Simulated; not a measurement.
# Monolayer T-MgBr2: surface electronic structure, part 2 of 2

Aim: the bands that angle-resolved photoemission would see on monolayer T-MgBr2, and the vacuum level.

DFT, PBEsol, plane-wave PAW, default files, scalar-relativistic.

So far, gap on the k-mesh (eV): step 2 (relaxing the atoms) 4.87.

### Step 3. Bands by layer (continued)

Sums over each group's atoms; left-over states aren't shared out by site. Site centres, by row:

| group | element | shell | occupied states | centre of occupied part (eV) | centre up to the window's top (eV) |
| --- | --- | --- | --- | --- | --- |
| layer 1 | Br | 4s | 1.934 | -12.88 | -12.31 |
| layer 1 | Br | 4p | 5.67 | -1.481 | -1.138 |
| layer 2 | Mg | 3s | 0.5986 | -6.658 | 1.88 |
| layer 3 | Br | 4s | 1.934 | -12.88 | -12.31 |
| layer 3 | Br | 4p | 5.67 | -1.481 | -1.138 |

Window up to 8.8 eV. Shell moments, by row:

| element | shell | occupied states an atom | centre of occupied part (eV) | rms width of occupied part (eV) | centre up to the window's top (eV) | rms width up to the window's top (eV) |
| --- | --- | --- | --- | --- | --- | --- |
| Br | 4s | 1.934 | -12.88 | 1.679 | -12.31 | 3.624 |
| Br | 4p | 5.67 | -1.481 | 1.114 | -1.138 | 1.952 |
| Mg | 3s | 0.5986 | -6.658 | 4.989 | 1.88 | 6.723 |
| Mg | 3p* | 0.1895 | -1.637 | 0.9113 | 7.436 | 1.647 |

Shapes are the site's partial DOS without matrix elements, which overweights lines from ligand s bands. Emission peaks, by row:

| line | energy (eV) | height (%) |
| --- | --- | --- |
| Br K-beta valence | -1.054 | 100 |
| Br K-beta valence, E along x | -1.104 | 98.04 |
| Br K-beta valence, E along y | -1.104 | 98.04 |
| Br K-beta valence, E along z | -0.954 | 104.4 |
| Br L3-N1 | -13.15 | 100 |
| Mg L2,3 | -13.45 | 31.6 |
| Mg L2,3 | -3.154 | 100 |

Recipe: projected DOS times atomic cross section and asymmetry factor (linear light, 54.7° from the polarisation), occupied states only, Fermi edge at 300 K, a Lorentzian width of 0.2 eV growing by 0.08 eV per eV of binding energy, and a resolution of 0.6 eV. Each atom is damped by exp[−depth/(λ cos θ)], θ = 0° from the normal, λ from the universal curve. Curves are cut 10 eV under the photon energy, above any shell that the free atom's threshold puts out of reach, or at the lower edge of the window: 11.2 eV at 21.2 eV, 15.6 eV at 150 eV, 15.6 eV at 900 eV, 15.6 eV at 1486.7 eV and 15.6 eV at 9251.7 eV. A star in tables and legends marks shells that hold the states left over by the projection (1.2 % of the filled ones), a stand-in for orbitals that the files don't project on. Matrix elements of the solid and inelastic losses aren't modelled, nor non-dipole terms, which matter above 3 keV.

How the area divides among the shells (%):

| shell | 21.2 eV | 150 eV | 900 eV | 1486.7 eV | 9251.7 eV |
| --- | --- | --- | --- | --- | --- |
| Br 4s | 0.0 | 36.7 | 29.4 | 32.4 | 59.5 |
| Br 4p | 99.8 | 61.1 | 69.7 | 66.9 | 40.0 |
| Mg 3s | 0.1 | 1.9 | 0.8 | 0.7 | 0.4 |

Cross sections used, in Mb an electron:

| shell | 21.2 eV | 150 eV | 900 eV | 1486.7 eV | 9251.7 eV |
| --- | --- | --- | --- | --- | --- |
| Br 4s | - | 0.046 | 0.0031 | 0.0013 | 2.9e-5 |
| Br 4p | 3.2 | 0.026 | 0.0024 | 8.7e-4 | 6.5e-6 |
| Mg 3s | 0.12 | 0.016 | 5.7e-4 | 1.8e-4 | 1.4e-6 |

Regions along c: top from 10.2 to 14.6 Å, middle from 8.3 to 9.8 Å.

States with weight above 0.08 nearest the zero at K of the zone, within the window kept, -3.5 to 7.2 eV (levels that the program groups as degenerate share a row):

| E (eV) | weight, total | weight, top | weight, middle |
| --- | --- | --- | --- |
| -3.04 | 1.00 | 0.28 | 0.22 |
| -2.52 | 2.00 | 0.58 | 0.48 |
| -1.91 | 1.00 | 0.36 | 0.08 |
| -0.77 | 2.00 | 0.63 | 0.41 |
| 6.40 | 1.00 | 0.23 | 0.47 |

States with weight above 0.08 nearest the zero at Γ of the zone, within the window kept, -3.5 to 7.2 eV (levels that the program groups as degenerate share a row):

| E (eV) | weight, total | weight, top | weight, middle |
| --- | --- | --- | --- |
| -3.07 | 1.00 | 0.25 | 0.40 |
| -0.64 | 1.00 | 0.30 | 0.21 |
| -0.33 | 2.00 | 0.68 | 0.25 |
| 0.00 | 2.00 | 0.72 | 0.18 |
| 4.87 | 1.00 | 0.28 | 0.24 |
| 5.97 | 1.00 | 0.30 | 0.19 |
| 7.09 | 1.00 | 0.21 | 0.03 |
| 7.11 | 1.00 | 0.34 | 0.06 |

States with weight above 0.08 nearest the zero at M of the zone, within the window kept, -3.5 to 7.2 eV (levels that the program groups as degenerate share a row):

| E (eV) | weight, total | weight, top | weight, middle |
| --- | --- | --- | --- |
| -3.54 | 1.00 | 0.28 | 0.23 |
| -2.98 | 1.00 | 0.31 | 0.20 |
| -1.34 | 1.00 | 0.30 | 0.25 |
| -1.14 | 1.00 | 0.32 | 0.16 |
| -0.71 | 1.00 | 0.29 | 0.24 |
| -0.48 | 1.00 | 0.37 | 0.08 |
| 5.44 | 1.00 | 0.23 | 0.38 |
| 6.67 | 1.00 | 0.27 | 0.27 |
| 7.11 | 1.00 | 0.27 | 0.34 |

The largest force component on a free atom is 0.034 eV/Å, a little over the usual target of 0.03 eV/Å.

### Step 4. Constant-energy maps

Analysers record intensity over the zone at fixed energy, so the same weights are taken on a square grid of wave vectors.

File input.yaml:

```yaml
crystal:
  lattice:
    - [3.774119482, 0.0, 0.0]
    - [-1.887059741, 3.2684833483, 0.0]
    - [0.0, 0.0, 18.13]
  atoms:
    - { symbol: Br, position: [0.3333333333, 0.6666666667, 0.5835081877] }
    - { symbol: Mg, position: [0.0, 0.0, 0.5] }
    - { symbol: Br, position: [0.6666666667, 0.3333333333, 0.4164918123] }
kpoints:
  mp_grid: { grid: [12, 12, 1] }
scf:
  occupations: { method: fermi_dirac, width: 0.02 }
  n_extra_bands: 8
hamiltonian:
  xc: pbesol
  pseudopotentials: { kind: paw }
output:
  forces: true
  write_potential: true
  volumetric_format: []
  eigenstates:
    kpoints:
      - [0.290609, -0.2596551, 0.0]
      - [0.3615481, -0.2951247, 0.0]
      - [0.4324872, -0.3305942, 0.0]
      - [-0.4965737, -0.3660638, 0.0]
      - [-0.4256346, -0.4015333, 0.0]
      - [-0.3546955, -0.4370029, 0.0]
      # [... 113 more points ...]
      - [-0.0709391, 0.0354695, 0.0]
      - [0.0, 0.0, 0.0]
    e_range: [-3.0, 1.5]
    unfold:
      supercell_matrix: [[1, 0, 0], [0, 1, 0], [0, 0, 1]]
      layers:
        axis: 3
        edges: [0.19305, 0.435259, 0.456839, 0.543161, 0.564741, 0.80695]
```

Run with:

```
$ dft run input.yaml --threads 2 --pin off --max-ram 4096MiB --backend cpu --events-out ev --progress --plain --runs-dir out
```

Run time: 13 s. Hardware: 2 threads of Arm Neoverse V1, shared host; peak memory 0.56 GiB; 25 s of CPU time.

### Step 5. Summary of results

| Quantity | Value |
| --- | --- |
| ionisation potential | 7.28 eV |
| electron affinity (Kohn–Sham) | 2.41 eV |

In words: The valence top of monolayer T-MgBr2 lies 7.28 eV below the vacuum and the lowest empty level 2.41 eV. The gap on the path is direct at Γ. At 21.2 eV the valence spectrum has its highest listed peaks within 10.8 eV at 0.7 eV (Br 4p) and 2.9 eV (Br 4p). At 1486.7 eV the valence spectrum has its highest listed peaks within 13 eV at 0.7 eV (Br 4p) and 2.9 eV (Br 4p). The shell named is the one with most of the intensity, cross sections included, not always the one with most states there. In the main run, from 1486.7 eV towards hard X-rays the Br 4s share grows by 27 points, as its cross section falls more slowly with photon energy than those of the shells it gains on. The affinity uses the Kohn–Sham gap, which is too small, so the true affinity is lower and the true ionisation potential usually higher.

[Logs are printed without paths, hosts, clocks, repeated set-up lines and the standing remarks that a program may print on its own settings, such as how far it seeks lower states.]

[Hosts, paths, dates, database ids (printed as entryN), source tags and the programs' standing remarks are cut or masked in the printed files.]

[Maps of the electrostatic potential energy from the program leave out the sawtooth potential of an applied field or a dipole correction, so their vacuum need not be flat; work functions include it.]
